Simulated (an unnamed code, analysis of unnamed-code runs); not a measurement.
**Si_P in monolayer P: energy, spin and levels**

Question: what does Si_P cost in monolayer P, which spin state does it take, and where do its states lie against the vacuum level? Model: a cell of 48 host atoms with 1 P taken out and 1 Si put in, with vacuum above and below.

Calculated with the unnamed code; plane-wave PAW DFT, LDA; supercells relaxed in a periodic cell with vacuum, the primitive cell and the final single points with the Coulomb interaction cut along the normal.

Most raw output is cut from this account.

## (1) The starting structure

The cell holds 48 atoms: 47 P and 1 Si. Cell: a = 13.094 Å, b = 13.061 Å, c = 31.000 Å, α = 90.0°, β = 90.0°, γ = 90.0°. It derives from P (P monolayer (from Cmce)), repeated 4×3×1. Vacuum lies along c. Nearest the centre at fractional (0.500, 0.387, 0.466): Si30 at 0.00 Å, P20 at 2.20 Å, P32 at 2.20 Å, P29 at 2.23 Å, P18 at 3.27 Å, P42 at 3.27 Å, P28 at 3.31 Å, P16 at 3.31 Å.

Coordinates:

```xyz
48
Lattice="13.0938 0.0000 0.0000 0.0000 13.0613 0.0000 0.0000 0.0000 31.0000" Properties=species:S:1:pos:R:3
P     0.0000    0.0003   16.5565
P     0.0000    0.7022   14.4435
P     1.6367    2.8791   16.5565
P     1.6367    2.1772   14.4435
P     0.0000    4.3541   16.5565
P     0.0000    5.0559   14.4435
P     1.6367    7.2328   16.5565
P     1.6367    6.5310   14.4435
P     0.0000    8.7079   16.5565
P     0.0000    9.4097   14.4435
P     1.6367   11.5866   16.5565
P     1.6367   10.8847   14.4435
P     3.2734    0.0003   16.5565
P     3.2734    0.7022   14.4435
P     4.9102    2.8791   16.5565
P     4.9102    2.1772   14.4435
P     3.2734    4.3541   16.5565
P     3.2734    5.0559   14.4435
P     4.9102    7.2328   16.5565
P     4.9102    6.5310   14.4435
P     3.2734    8.7079   16.5565
P     3.2734    9.4097   14.4435
P     4.9102   11.5866   16.5565
P     4.9102   10.8847   14.4435
P     6.5469    0.0003   16.5565
P     6.5469    0.7022   14.4435
P     8.1836    2.8791   16.5565
P     8.1836    2.1772   14.4435
P     6.5469    4.3541   16.5565
Si    6.5469    5.0559   14.4435
P     8.1836    7.2328   16.5565
P     8.1836    6.5310   14.4435
P     6.5469    8.7079   16.5565
P     6.5469    9.4097   14.4435
P     8.1836   11.5866   16.5565
P     8.1836   10.8847   14.4435
P     9.8203    0.0003   16.5565
P     9.8203    0.7022   14.4435
P    11.4570    2.8791   16.5565
P    11.4570    2.1772   14.4435
P     9.8203    4.3541   16.5565
P     9.8203    5.0559   14.4435
P    11.4570    7.2328   16.5565
P    11.4570    6.5310   14.4435
P     9.8203    8.7079   16.5565
P     9.8203    9.4097   14.4435
P    11.4570   11.5866   16.5565
P    11.4570   10.8847   14.4435
```

The cell's shortest repeat is 13.1 Å.

## (2) The perfect sheet

One layer is cut from the bulk crystal and relaxed, atoms and in-plane cell, with the Coulomb interaction cut along the normal so that the layer doesn't feel its images.

The input, cell/input.yaml:

```yaml
crystal:
  lattice:
    - [3.3164, 0.0, 0.0]
    - [0.0, 4.3793, 0.0]
    - [0.0, 0.0, 26.130768]
  atoms:
    - { symbol: P, position: [0.0, 0.0, 0.5407712] }
    - { symbol: P, position: [0.0, 0.16136, 0.4592288] }
    - { symbol: P, position: [0.5, 0.66136, 0.5407712] }
    - { symbol: P, position: [0.5, 0.5, 0.4592288] }
  periodic: [true, true, false]
basis:
  ecutwfc: 420
  xc_grid: 2
hamiltonian:
  xc: lda
kpoints:
  mp_grid: { grid: [10, 8, 1] }
scf:
  occupations: { method: fermi_dirac, width: 0.02 }
  max_iter: 60
relax:
  f_tol: 0.005
  max_steps: 60
  cell: {}
output:
  forces: true
checkpoint:
  write: "../cell.run"
  compress: false
  write_wavefunctions: false
  write_every: 100000
```

Started as:

```bash
$ dft run input.yaml --threads 4 --pin off --max-ram 10362MiB --backend cpu --events-out ev --progress --plain --runs-dir out
```

Wall time 13 s (4 threads of Arm Neoverse V1, shared host); peak memory 0.63 GiB; 50 s of CPU time.

The in-plane vectors went from 3.316 and 4.379 Å, as in the bulk, to 3.273 and 4.354 Å; the layer is 2.11 Å thick between its outer atoms.

## (3) Does the sheet stay flat and symmetric?

The defect-free supercell is relaxed from atoms displaced by 0.08 Å at random. A buckling or a charge-density wave of the sheet itself would otherwise be counted to the defect.

The input, pristine.relax/input.yaml:

```yaml
crystal:
  lattice:
    - [13.0937677806, 0.0, 0.0]
    - [0.0, 13.061282921, 0.0]
    - [0.0, 0.0, 14.0]
  atoms:
    - { symbol: P, position: [0.0, 2.58671e-05, 0.5754610752] }
    - { symbol: P, position: [0.0, 0.0537607995, 0.4245389248] }
    - { symbol: P, position: [0.125, 0.2204274662, 0.5754610752] }
    - { symbol: P, position: [0.125, 0.1666925338, 0.4245389248] }
[... 38 atom lines left out ...]
    - { symbol: P, position: [0.875, 0.5537607995, 0.5754610752] }
    - { symbol: P, position: [0.875, 0.5000258671, 0.4245389248] }
    - { symbol: P, position: [0.75, 0.6666925338, 0.5754610752] }
    - { symbol: P, position: [0.75, 0.7204274662, 0.4245389248] }
    - { symbol: P, position: [0.875, 0.8870941329, 0.5754610752] }
    - { symbol: P, position: [0.875, 0.8333592005, 0.4245389248] }
basis:
  ecutwfc: 420
  xc_grid: 2
hamiltonian:
  xc: lda
kpoints:
  mp_grid: { grid: [2, 2, 1] }
scf:
  occupations: { method: fermi_dirac, width: 0.01 }
  max_iter: 60
output:
  forces: true
relax:
  f_tol: 0.015
  max_steps: 100
  random_displacement: { amplitude: 0.08, seed: 6116 }
```

Run time: 1.9 min. Hardware: 4 threads; peak memory 7.6 GiB.

A first try of the k-points missed the dense mesh's energy by 35 meV an atom, so the mesh was refined. At a 2×2×1 Γ-centred mesh the symmetric supercell lies within 2 meV an atom of the primitive cell's dense mesh.

It returns to the energy of the symmetric cell, so the symmetric sheet is kept as the host.

## (4) Band edges against the vacuum level

With the interaction cut along the normal, the potential far from the sheet is the zero of energy, so band edges and defect states of different cells share one scale, as long as a cell has no dipole along the normal.

The input, host/input.yaml:

```yaml
crystal:
  lattice:
    - [3.2734419452, 0.0, 0.0]
    - [0.0, 4.3537609737, 0.0]
    - [0.0, 0.0, 31.0]
  atoms:
    - { symbol: P, position: [0.0, 7.76014e-05, 0.5340791952] }
    - { symbol: P, position: [0.0, 0.1612823986, 0.4659208048] }
    - { symbol: P, position: [0.5, 0.6612823986, 0.5340791952] }
    - { symbol: P, position: [0.5, 0.5000776014, 0.4659208048] }
  periodic: [true, true, false]
basis:
  ecutwfc: 420
  xc_grid: 2
hamiltonian:
  xc: lda
kpoints:
  mp_grid: { grid: [8, 6, 1] }
  band_path: { path: [VBM, CBM], npoints: 1 }
scf:
  occupations: { method: fixed }
  max_iter: 60
output:
  forces: true
  eigenvalues: true
  write_potential: true
  volumetric_format: npy
```

The job ended after 6.4 s (4 threads; peak memory 0.62 GiB).

The band edges were searched for over the zone, on the density of this mesh. The valence top lies 5.01 eV and the conduction bottom 4.46 eV below the vacuum level: a gap of 0.55 eV.

## (5) Relaxing the neutral defect

Atoms start from random displacements, so no symmetry is imposed. The relaxation runs in a plain periodic cell, 16 Å high against 31 Å with the cut-off, with 14 Å between the perfect sheet and its image; that is cheaper, but a defect with a dipole feels the field of its images there. Several total moments are run in turn (0 without spin polarisation, the others held), because an open shell can settle in more than one spin state.

The input, q0_M3.relax_smeared/input.yaml:

```yaml
crystal:
  lattice:
    - [13.09376778, 0.0, 0.0]
    - [0.0, 13.06128292, 0.0]
    - [0.0, 0.0, 16.0]
  atoms:
    - { symbol: P, position: [0.0, 2.587e-05, 0.56602844] }
    - { symbol: P, position: [0.0, 0.0537608, 0.43397156] }
    - { symbol: P, position: [0.125, 0.22042747, 0.56602844] }
    - { symbol: P, position: [0.125, 0.16669253, 0.43397156] }
    - { symbol: P, position: [0.0, 0.3333592, 0.56602844] }
    - { symbol: P, position: [0.0, 0.38709413, 0.43397156] }
    - { symbol: P, position: [0.125, 0.5537608, 0.56602844] }
    - { symbol: P, position: [0.125, 0.50002587, 0.43397156] }
[... 36 atom lines left out ...]
    - { symbol: P, position: [0.75, 0.66669253, 0.56602844] }
    - { symbol: P, position: [0.75, 0.72042747, 0.43397156] }
    - { symbol: P, position: [0.875, 0.88709413, 0.56602844] }
    - { symbol: P, position: [0.875, 0.8333592, 0.43397156] }
basis:
  ecutwfc: 420
  xc_grid: 2
hamiltonian:
  xc: lda
kpoints:
  mp_grid: { grid: [2, 2, 1] }
magnetization:
  spin_polarized: true
  initial_magnetization: 3
  spin_locking: { lock_magnetization: hard }
scf:
  occupations: { method: fermi_dirac, width: 0.01 }
  max_iter: 60
output:
  forces: true
relax:
  f_tol: 0.02
  max_steps: 80
  random_displacement: { amplitude: 0.03, seed: 6067 }
```

It took 8.9 min on 4 threads; peak memory 8 GiB; 35 min of CPU time.

In the next tables energies count from the displaced start, and moves from the positions in the input.

Step by step:

| step | energy less that of the first step (eV) | largest force component (eV/Å) |
| --- | --- | --- |
| 1 | 0.0000 | 0.7615 |
| 2 | -0.3045 | 0.4237 |
| 3 | -0.4187 | 0.1593 |
| 4 | -0.4308 | 0.0591 |
| 5 | -0.4350 | 0.0359 |
| 6 | -0.4363 | 0.0133 |

The atoms that moved most (Å, from the sites as typed, ahead of the random displacement, the mean shift of all atoms taken out):

| atom | dx | dy | dz | length |
| --- | --- | --- | --- | --- |
| P29 | -0.001 | -0.066 | 0.242 | 0.251 |
| Si30 | 0.001 | -0.164 | 0.161 | 0.230 |
| P28 | -0.009 | 0.142 | 0.083 | 0.165 |
| P16 | 0.008 | 0.141 | 0.081 | 0.163 |
| P20 | -0.030 | -0.121 | -0.088 | 0.153 |
| P27 | 0.035 | -0.033 | 0.144 | 0.152 |
| P15 | -0.036 | -0.034 | 0.143 | 0.151 |
| P32 | 0.030 | -0.119 | -0.085 | 0.149 |

Neighbours of the ideal centre at the end:

| atom | distance (Å) |
| --- | --- |
| Si30 | 0.234 |
| P20 | 2.147 |
| P32 | 2.152 |
| P29 | 2.482 |
| P16 | 3.186 |
| P28 | 3.187 |
| P18 | 3.315 |
| P42 | 3.320 |
| P19 | 3.365 |
| P31 | 3.369 |

All neutral relaxations:

| moment (μB) | filling | outcome | structures computed | largest displacement from the input (Å) | added thickness (Å) | time |
| --- | --- | --- | --- | --- | --- | --- |
| 1 | fixed | timeout | 8 | - | - | 11 min |
| 3 | smeared | converged | 6 | 0.25 | 0.33 | 8.9 min |

With the common shift of the atoms taken out, the largest displacement is 0.25 Å, and the sheet with its defect is 0.33 Å thicker than the perfect one.

## (6) Energies and states on the vacuum scale

Single points with the cut-off give energies without the images along the normal, and levels against the vacuum; the images in the plane remain.

The cell differs from the one that the last finished run ended in (c 16.000 → 31.000 Å).

The input, q0_M3.point.lda/input.yaml:

```yaml
crystal:
  lattice:
    - [13.09376778, 0.0, 0.0]
    - [0.0, 13.06128292, 0.0]
    - [0.0, 0.0, 31.0]
  atoms:
    - { symbol: P, position: [0.00018326, 0.00071104, 0.53370347] }
    - { symbol: P, position: [0.00013116, 0.05573015, 0.4653142] }
[... 13 atom lines left out ...]
    - { symbol: P, position: [0.37582774, 0.17741799, 0.46868886] }
[... 3 atom lines left out ...]
    - { symbol: P, position: [0.37289426, 0.49073475, 0.46321787] }
[... 7 atom lines left out ...]
    - { symbol: P, position: [0.62448552, 0.17754516, 0.46873316] }
    - { symbol: P, position: [0.50012322, 0.3282647, 0.54203823] }
    - { symbol: Si, position: [0.50023717, 0.37446622, 0.47126901] }
[... 1 atom line left out ...]
    - { symbol: P, position: [0.62748744, 0.49088344, 0.46331752] }
[... 15 atom lines left out ...]
    - { symbol: P, position: [0.87500078, 0.83356218, 0.46469739] }
  periodic: [true, true, false]
basis:
  ecutwfc: 420
  xc_grid: 2
hamiltonian:
  xc: lda
kpoints:
  mp_grid: { grid: [2, 2, 1] }
magnetization:
  spin_polarized: true
  initial_magnetization: 3
  spin_locking: { lock_magnetization: hard }
scf:
  occupations: { method: fermi_dirac, width: 0.01 }
  max_iter: 60
output:
  forces: true
  eigenvalues: true
  eigenstates: { localisation: true }
  populations: true
checkpoint:
  write: "../q0_M3.point.lda.run"
  compress: false
  write_wavefunctions: false
  write_every: 100000
```

Run time: 7.7 min. Hardware: 4 threads; peak memory 8.5 GiB; 30 min of CPU time.

With the cut-off the largest force on the relaxed structure is 0.018 eV/Å, so the structure stays at rest.

From eigenstates.tsv, first k-point; energies on the run's zero. The participation number counts the atoms that a state is spread over, of 48; bands count from 0.

| spin | band | energy (eV) | occupation | participation | largest share on | share |
| --- | --- | --- | --- | --- | --- | --- |
| down | 111 | -6.473 | 1.00 | 23.6 | P1 | 0.10 |
| down | 112 | -6.471 | 1.00 | 26.6 | P8 | 0.07 |
| down | 113 | -6.375 | 1.00 | 18.6 | P19 | 0.10 |
| down | 114 | -6.008 | 1.00 | 20.4 | Si30 | 0.14 |
| down | 115 | -5.497 | 1.00 | 34.5 | P18 | 0.04 |
| down | 116 | -5.399 | 0.99 | 31.2 | P29 | 0.08 |
| down | 117 | -5.252 | 0.00 | 33.2 | P12 | 0.05 |
| down | 118 | -5.098 | 0.00 | 38.7 | P1 | 0.04 |
| down | 119 | -4.660 | 0.00 | 19.4 | Si30 | 0.16 |
| down | 120 | -4.506 | 0.00 | 45.6 | Si30 | 0.04 |
| down | 121 | -3.861 | 0.00 | 36.5 | P12 | 0.04 |
| up | 115 | -5.561 | 1.00 | 34.5 | P18 | 0.04 |
| up | 116 | -5.488 | 1.00 | 31.9 | P29 | 0.08 |
| up | 117 | -5.308 | 1.00 | 32.8 | P17 | 0.05 |
| up | 118 | -5.167 | 1.00 | 38.6 | P1 | 0.04 |
| up | 119 | -4.840 | 1.00 | 22.3 | Si30 | 0.14 |
| up | 120 | -4.575 | 1.00 | 46.7 | P39 | 0.03 |
| up | 121 | -3.902 | 0.00 | 36.7 | P48 | 0.04 |
| up | 122 | -3.893 | 0.00 | 36.5 | P17 | 0.04 |
| up | 123 | -3.873 | 0.00 | 38.8 | P33 | 0.04 |
| up | 124 | -3.845 | 0.00 | 39.4 | P10 | 0.04 |
| up | 125 | -3.841 | 0.00 | 36.2 | P26 | 0.06 |

Under LDA at the first k-point of a 2×2×1 Γ-centred mesh, the highest filled state is spin up, spread over 47 of 48 atoms, and the lowest empty one, 0.68 eV below it, is spin down, spread over 33 of 48 atoms.

Valence electrons by atom (Löwdin), nearest atoms first, with the excess over far atoms of the same element, which can also hold differences between inequivalent host sites (the log counts sites from 0):

| atom | distance from the centre (Å) | electrons | excess |
| --- | --- | --- | --- |
| Si30 | 0.23 | 3.882 | - |
| P20 | 2.15 | 4.973 | 0.066 |
| P32 | 2.15 | 4.972 | 0.065 |
| P29 | 2.48 | 4.961 | 0.054 |
| P16 | 3.19 | 4.878 | -0.029 |
| P28 | 3.19 | 4.878 | -0.029 |
| P18 | 3.31 | 4.903 | -0.004 |
| P42 | 3.32 | 4.903 | -0.004 |

The largest moments in the atoms' spheres: Si30 0.14, P28 0.05, P16 0.05, P29 0.04, P32 0.03, P20 0.03 μB.

Formation energy from total energies, with P (black phosphorus) and Si (diamond) as references:

| total moment (μB) | formation energy (eV) |
| --- | --- |
| 3 | 1.61 |

## (7) Summary of results

| Property | Result |
| --- | --- |
| valence top of the perfect sheet below vacuum | 5.01 eV |
| gap of the perfect sheet (LDA) | 0.55 eV |
| largest displacement, common shift taken out | 0.25 Å |
| atoms nearest to the centre | Si 0.23, P 2.15, P 2.15, P 2.48, P 3.19, P 3.19 Å |
| formation energy, elements as references (LDA) | 1.61 eV |
| moment of the lowest state among those obtained | 3 μB |

What this shows: Under LDA the neutral defect costs 1.61 eV against the perfect sheet and the elements' reference phases, with the moment held at 3 μB, the only one obtained. The relaxation at 1 μB, for which no final energy on this scale was obtained, lay 0.87 eV lower in the relaxation cell, so this is not the lowest state and its energy is an upper bound. Not obtained: relaxation, charge 0 at 1 μB (time limit) and single point, charge 0, PBE0 at 3 μB (time limit). Keep in mind: the images lie 13.1 Å apart in the plane; semilocal functionals make the gap too small and spread bound carriers; Kohn–Sham levels are not transition levels, and excitons, strong in sheets, are left out; a free-standing sheet, no substrate.

[Logs are printed without paths, hosts, clocks, repeated set-up lines and the standing remarks that a program may print on its own settings, such as how far it seeks lower states.]

[Hosts, paths, dates, database ids (printed as entryN), source tags and the programs' standing remarks are cut or masked in the printed files.]

[Maps of the electrostatic potential energy from the unnamed code leave out the sawtooth potential of an applied field or a dipole correction, so their vacuum need not be flat.]
